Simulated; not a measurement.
# Ta_Al (+2) in a 54-atom cell of AlN (F-43m), part 2 of 2

How does the lattice of AlN (F-43m) respond to Ta_Al at charge +2, and which states lie at the filling edge? The model is a cell of 54 host atoms with 1 Al taken out and 1 Ta put in.

Plane-wave PAW DFT, r2SCAN; relaxation and single points of a defect supercell at fixed charge in a uniform background.

So far: The structure; Relaxing the atoms, r2SCAN.

## 3. Single point

Level of this step: plane-wave PAW DFT, r2SCAN; single point of a charged defect supercell on the structure relaxed with r2SCAN; PAW set soft_1.

Defect states can disperse in a cell of this size, so the energy is taken again at a 2×2×2 shifted mesh, on the relaxed structure. This run also reports how far each state near the gap is spread.

The sampling is now a 2×2×2 shifted mesh.

The input, qp2.point/input.yaml:

```yaml
crystal:
  checkpoint: "../qp2.relax.run"
  host: checkpoint
total_charge: 2
basis:
  ecutwfc: 500
  xc_grid: 2
hamiltonian:
  xc: r2scan
  pseudopotentials: { kind: paw, paw: { folder: soft_1 } }
kpoints:
  mp_grid: { grid: [2, 2, 2], shift: [0.5, 0.5, 0.5] }
scf:
  occupations: { method: fermi_dirac, width: 0.01 }
  max_iter: 60
output:
  forces: true
  eigenvalues: true
  charged_corrections:
    epsilon: 4.64
    static_epsilon: 8.51
    defect_position: [0.333333, 0.666667, 0.666667]
  eigenstates: { localisation: true }
  populations: true
  band_densities: [{ bands: [v1, v1] }, { bands: [c1, c1] }]
  write_density: true
  write_potential: true
  volumetric_format: npy
checkpoint:
  read: "../qp2.relax.run"
  write: "../qp2.point.run"
  compress: false
  write_wavefunctions: false
  write_every: 100000
```

Launch:

```bash
$ dft run input.yaml --threads 4 --pin off --max-ram 7536MiB --backend cpu --events-out ev --progress --plain --runs-dir out
```

Numbers of over 12 decimals in the logs are rounded to 6 here.

What it wrote:

```text
[...]
crystal.checkpoint: the structure is that of <dir>, a `relax` run, at its step 6: its result, under r2scan at a charge of 2 e; 54 atoms read, 0 with a starting moment; crystal.structure_sha256 for this input is
[...]
Crystal: 54 atoms, lattice volume = 563.102 Å³
Basis set: ecut = 500 eV, 14331 PW (Γ), exchange–correlation on 144×144×144 points (8 copies of the dense FFT grid, shifted against one another)
Bands: 166, of which v1, the nominal top of the filled ones, is band 112 counted from 1 (111 counted from 0)
Symmetry: 1 space group operations
[...]
k-points: 4 of 8 (time reversal used)
[...]
Stability of the state it starts from, as read at its close in the unpolarized treatment: not read negative (Ritz values of 1 − χ₀K, real part plus size of imaginary part, from 1.0 to 1.5, by its mixing steps under no symmetry)
[...]
SCF iter   7: F=-34489.738512 eV  HF=-34489.738512 eV  |F-HF|=9.74e-9  |Δ(HF+E_count)|=   5.50e-8  Δρ=2.61e-6  dr2=2.82e-8  dr2_τ=3.75e-9  ethr=4.46e-11  ⟨swp⟩=15.5  Hψ=4386  notcnv=0
SCF 1 converged in 7 iterations: F = -34489.738512 eV  dr2 = 2.82e-8
[...]
SCF converged after 7 iterations
Free energy (F): -34489.738512 eV
[...]
Internal energy: -34489.738512 eV  (E = F + TS)
E sigma→0 (E₀):  -34489.738512 eV
Fermi energy:    9.069856 eV
[...]
--- Forces (eV/Å), atoms counted from 1 ---
  atom   1  Al     0.03880322     0.03993458     0.04597939
  atom   2  N     -0.04399948    -0.04128549    -0.04039556
  [... 15 atoms left out ...]
  atom  18  N     -0.09162402    -0.07460962    -0.08049128
  [... 2 atoms left out ...]
  atom  21  Al     0.01343341     0.03337600     0.03889269
  [... 1 atom left out ...]
  atom  23  Al     0.03149498     0.03248151     0.03390703
  [... 6 atoms left out ...]
  atom  30  N     -0.07658708    -0.08900134    -0.08225407
  atom  31  Al     0.03189058     0.03183357     0.03437093
  [... 2 atoms left out ...]
  atom  34  N     -0.07731181    -0.07882569    -0.09211002
  atom  35  Ta     0.14112783     0.13817501     0.14445048
  atom  36  N     -0.00027122    -0.00046252    -0.00745717
  [... 14 atoms left out ...]
  atom  51  Al     0.03314036     0.01270603     0.03814909
  [... 1 atom left out ...]
  atom  53  Al     0.03272704     0.03058356     0.03228765
  [... 1 atom left out ...]
  max |Σ_I F_I| component: 2.65e-2 eV/Å
--- Charged-cell corrections in eV (Makov–Payne, q = +2.000 e, ε = 4.640 of the electrons, 8.510 with the ions) ---
[...]
E_corr1          = +2.170906  (monopole, q²α_M/2εL)
  F Makov-Payne    = n/a  (the rows are of the electrons' constant alone; dft place-levels tells what screens the charge)
[...]
--- Band table (eV) ---
[...]
[... further k-points left out ...]
--- Löwdin populations: 54 sites ---
  site symbol       q [e]
     0     Al      1.8667
     1      N      6.0331
  [... 15 atoms left out ...]
    17      N      5.8534
  [... 2 atoms left out ...]
    20     Al      1.8765
  [... 1 atom left out ...]
    22     Al      1.8756
  [... 6 atoms left out ...]
    29      N      5.8534
    30     Al      1.8755
  [... 2 atoms left out ...]
    33      N      5.8535
    34     Ta     11.5162
    35      N      5.8530
  [... 14 atoms left out ...]
    50     Al      1.8765
  [... 1 atom left out ...]
    52     Al      1.8756
  [... 1 atom left out ...]
  spilling = 0.007425 (of n_electrons = 224.000000)
--- Band densities, each state counted as filled ---
  window                                       electrons  max residual (eV)  cut levels
  bands: [v1, v1]                               2.000000             2.7e-9           1
  bands: [c1, c1]                               2.000000             1.8e-4           1
```

It took 49 s on 4 threads of Arm Neoverse V1, shared host; peak memory 2.6 GiB; 3.2 min of CPU time.

In the SCF lines HF is the Harris–Foulkes energy and dr2 the Hartree energy of the density residual, in eV; the loop may stop once dr2 is under the threshold and the program's other checks hold. Hψ counts applications of the Hamiltonian.

Under r2SCAN at a 2×2×2 shifted mesh the largest force component on this structure is 0.14 eV/Å, so it isn't at rest in these settings.

From eigenstates.tsv, first k-point; energies on the run's zero. The participation number counts the atoms that a state is spread over, of 54; bands count from 0.

| spin | band | energy (eV) | occupation | participation | largest share on | share |
| --- | --- | --- | --- | --- | --- | --- |
| both | 106 | 6.748 | 2.00 | 24.0 | N10 | 0.09 |
| both | 107 | 6.760 | 2.00 | 26.7 | N44 | 0.06 |
| both | 108 | 6.850 | 2.00 | 28.8 | N38 | 0.06 |
| both | 109 | 6.850 | 2.00 | 28.8 | N38 | 0.06 |
| both | 110 | 7.096 | 2.00 | 24.1 | N44 | 0.08 |
| both | 111 | 7.096 | 2.00 | 24.1 | N40 | 0.08 |
| both | 112 | 11.180 | 0.00 | 3.9 | Ta35 | 0.49 |
| both | 113 | 11.180 | 0.00 | 3.9 | Ta35 | 0.49 |
| both | 114 | 11.565 | 0.00 | 11.9 | Ta35 | 0.25 |
| both | 115 | 11.786 | 0.00 | 9.8 | Ta35 | 0.28 |
| both | 116 | 11.787 | 0.00 | 9.8 | Ta35 | 0.28 |

Under r2SCAN at the first k-point of a 2×2×2 shifted mesh, the highest filled state is spread over 24 of 54 atoms, and the lowest empty one, 4.08 eV above it, is spread over 4 of 54 atoms.

Löwdin populations of the atoms near the centre, and their excess over far atoms of the same element, which can also hold differences between inequivalent host sites (the log counts sites from 0):

| atom | distance from the centre (Å) | electrons | excess |
| --- | --- | --- | --- |
| Ta35 | 0.02 | 11.516 | - |
| N36 | 1.91 | 5.853 | -0.181 |
| N34 | 1.94 | 5.854 | -0.181 |
| N30 | 1.94 | 5.853 | -0.181 |
| N18 | 1.94 | 5.853 | -0.181 |
| Al53 | 3.14 | 1.876 | 0.010 |
| Al23 | 3.14 | 1.876 | 0.010 |
| Al31 | 3.14 | 1.876 | 0.010 |

Smooth density of the highest filled band in the ac plane at fractional y = 0.667, through the centre, with atoms of Al and Ta within 0.45 Å of it.

Values in units of 1e-2 Å⁻³, 13 rows by 16 columns, each cell a mean:
```
0.0 0.0 0.1 0.1 0.0 0.0 0.0 0.0 0.1 0.1 0.1 0.1 0.1 0.0 0.0 0.0
0.1 0.1 0.0 0.0 0.0 0.0 0.1 0.0 0.0 0.0 0.2 0.8 0.7 0.1 0.0 0.0
0.1 0.3 0.2 0.0 0.0 0.0 0.1 0.2 0.1 0.0 0.1 0.8 1.9 0.7 0.1 0.0
0.0 0.0 0.1 0.0 0.1 0.0 0.0 0.1 0.1 0.0 0.0 0.1 0.4 0.4 0.1 0.0
0.0 0.0 0.0 0.0 0.0 0.0 0.1 0.0 0.0 0.0 0.0 0.0 0.0 0.1 0.1 0.0
0.3 0.4 0.1 0.0 0.0 0.0 0.0 0.0 0.0 0.0 0.2 0.4 0.3 0.1 0.0 0.1
0.5 1.9 1.2 0.2 0.0 0.0 0.1 0.2 0.1 0.0 0.2 1.0 2.0 0.7 0.1 0.1
0.1 1.0 1.9 0.7 0.1 0.0 0.1 0.3 0.2 0.0 0.0 0.3 1.7 1.6 0.4 0.0
0.0 0.1 0.3 0.3 0.1 0.0 0.0 0.1 0.1 0.0 0.0 0.0 0.2 0.4 0.3 0.0
0.2 0.2 0.1 0.0 0.0 0.0 0.1 0.1 0.0 0.0 0.1 0.1 0.1 0.0 0.0 0.1
0.6 1.3 0.6 0.1 0.0 0.1 0.4 0.5 0.2 0.0 0.1 0.5 0.7 0.2 0.0 0.1
0.3 1.8 2.2 0.6 0.1 0.1 0.5 1.9 1.0 0.2 0.0 0.4 1.4 0.9 0.2 0.0
0.0 0.2 0.7 0.6 0.1 0.0 0.1 0.6 0.8 0.3 0.0 0.0 0.2 0.4 0.2 0.0
```
Columns run along a (9.3 Å), rows up along c (9.3 Å). Atoms in or near the plane, at fractional coordinates: Al at (0.00, 0.01), Al at (0.00, 0.33), Al at (0.99, 0.66), Al at (0.33, 0.01), Al at (0.33, 0.33), Ta at (0.33, 0.67), Al at (0.67, 0.00), Al at (0.68, 0.33), Al at (0.67, 0.66).

Smooth density of the lowest empty band in the ac plane at fractional y = 0.667, through the centre, with atoms of Al and Ta within 0.45 Å of it.

Ten steps, logarithmic in the rise over the least value, from '0' (0.00 Å⁻³) to '9' (0.10 Å⁻³), each cell a mean:
```
11344443112333321001223333
32345554323444333101233444
43345665434554433210233444
54335676533555443211123444
55434678753455543212222344
44433689975444443212211234
33334699998533332111110012
12334699899864321000111000
01345689999876543101111111
10345678999887654201122222
10134567788776654310122222
21013455555455554310112222
11111344433333444310111121
11110123333443333210111111
00111101124554322100111100
00111210013455442001222100
00112221002444443101222221
10112222101344444200122222
11112222101233443210112222
21111221101123333211111222
21111221111222233211211122
11111111111221122111211011
00011000001111000000111000
01222221001222110001122210
```
Columns run along a (9.3 Å), rows up along c (9.3 Å). Atoms in or near the plane, at fractional coordinates: Al at (0.00, 0.01), Al at (0.00, 0.33), Al at (0.99, 0.66), Al at (0.33, 0.01), Al at (0.33, 0.33), Ta at (0.33, 0.67), Al at (0.67, 0.00), Al at (0.68, 0.33), Al at (0.67, 0.66).

Electrostatic potential energy in the ac plane at fractional y = 0.667, through the centre, with atoms of Al and Ta within 0.45 Å of it. With pseudopotentials it is smooth inside the atoms' cores, unlike the true potential.

Values in eV, 13 rows by 16 columns, each cell a mean:
```
  2  -5   7   8   0   2  -3   2   9   3   1   3  -3   9   7  -2
  4   3   7   8   7   5   2   6  10   9   7   2   4   9  10   8
  6  -2   3   1  -5   0   1  -1   7   4   4   5  -2   6   5   3
 -1   2   3  -7 -18 -18  -9   1   5  -5   2  -1   2   5  -3   2
 11  -4   7   2 -16 -18 -18  -4   7   0   6   9  -3   8   2   4
 -2  -2   7   8   2 -10 -13  -3   7   8   2  -2  -1   8   9   3
  8   1   7   8   7   7   2   3   8   7   8   6   1   8   7   7
 -1   1   1   2  -4  -2   1  -2   5  -4  -3   0  -1   4  -1  -3
 12  -2   8   4   1  14  -2   5   8  -2  10   7   0   8   1   6
 -1  -4   6   9   1   0  -4   2   9   6  -1   0  -4   7   8   0
  7   4   8   9   8   7   3   7  10   9   9   5   4   9   8   8
  2  -2   0   3  -3   0   1  -3   6  -1  -1   3  -4   4  -1  -3
  7   0   7   3   1  12  -1   5   6  -3  10   2   3   7  -2   9
```
Columns run along a (9.3 Å; values clipped at the 3rd and 97th percentile), rows up along c (9.3 Å). Atoms in or near the plane, at fractional coordinates: Al at (0.00, 0.01), Al at (0.00, 0.33), Al at (0.99, 0.66), Al at (0.33, 0.01), Al at (0.33, 0.33), Ta at (0.33, 0.67), Al at (0.67, 0.00), Al at (0.68, 0.33), Al at (0.67, 0.66).

From the caveats of place-levels on the r2SCAN run of this state at a 2×2×2 shifted mesh, each cut to its opening words:

- charge +2: it parts from the run at its places by a charge that spreads by about 1.9 Å along one vector (1.3 Å or more is wide), by its potential at epsilon 4.64, taken [...]
- charge +2: its alignment with the host at atomic sites is doubtful: the mean over the far sites moves by -0.1249 eV from their farther parts to their nearer, more than [...]

## 4. Summary of results

```yaml
charge: +2
total_moment: none, the run has no spin polarisation
energy_gained_in_the_first_finished_relaxation_of_this_state_as_set_up: 2.66 eV, from the randomly displaced start
largest_displacement_from_the_ideal_sites: 0.07 Å
neighbours_of_ta35: N 1.93, N 1.93, N 1.93, N 1.94, Al 3.14, Al 3.14, Al 3.14, Al 3.15, Al 3.15, Al 3.15, Al 3.15, Al 3.15, Al 3.15, Al 3.16 Å
move_of_ta35_off_its_site: 0.02 Å
highest_filled_state_at_the_first_k_point: spread over 24 of 54 atoms
lowest_empty_state_at_the_first_k_point: 4.08 eV above it, spread over 4 of 54 atoms
```

At charge +2 the cell relaxes by 2.66 eV from its start (a figure that depends in part on that start) in its first finished relaxation; after the last one (r2SCAN) atoms stand up to 0.07 Å from the ideal sites; at the first k-point the highest filled state is spread over 24 of 54 atoms and the lowest empty one lies 4.08 eV above it. place-levels (r2SCAN) holds charge +2 at 0 μB, and puts (+2/+1) at 3.01 eV above the valence top, with a gap of 3.92 eV. The energy fell by 2.656 eV from the randomly displaced start; against the sites as typed, Al33 ends farthest off, by 0.07 Å, once the mean shift is taken out. Against a neutral run at the same places, place-levels reads the difference in charge as wide (1.92 Å where it is widest against the cell, wide from 1.31 Å); the carrier so read can be that of either run. What this leaves open: r2SCAN makes the gap too small and tends to spread out bound carriers; spin–orbit coupling, which can matter with heavy atoms, is left out; force components of up to 0.14 eV/Å remain in a run at the final settings.

[Logs are printed without paths, hosts, clocks, repeated set-up lines and the standing remarks that a program may print on its own settings, such as how far it seeks lower states.]

[Hosts, paths, dates, database ids (printed as entryN), source tags and the programs' standing remarks are cut or masked in the printed files.]

[A defect's name tells the site on which it was built; relaxed atoms can leave that site.]

[For some hosts the program warned that the k-mesh of the response run may be too coarse for force constants and the static dielectric constant; such warnings are not shown here.]
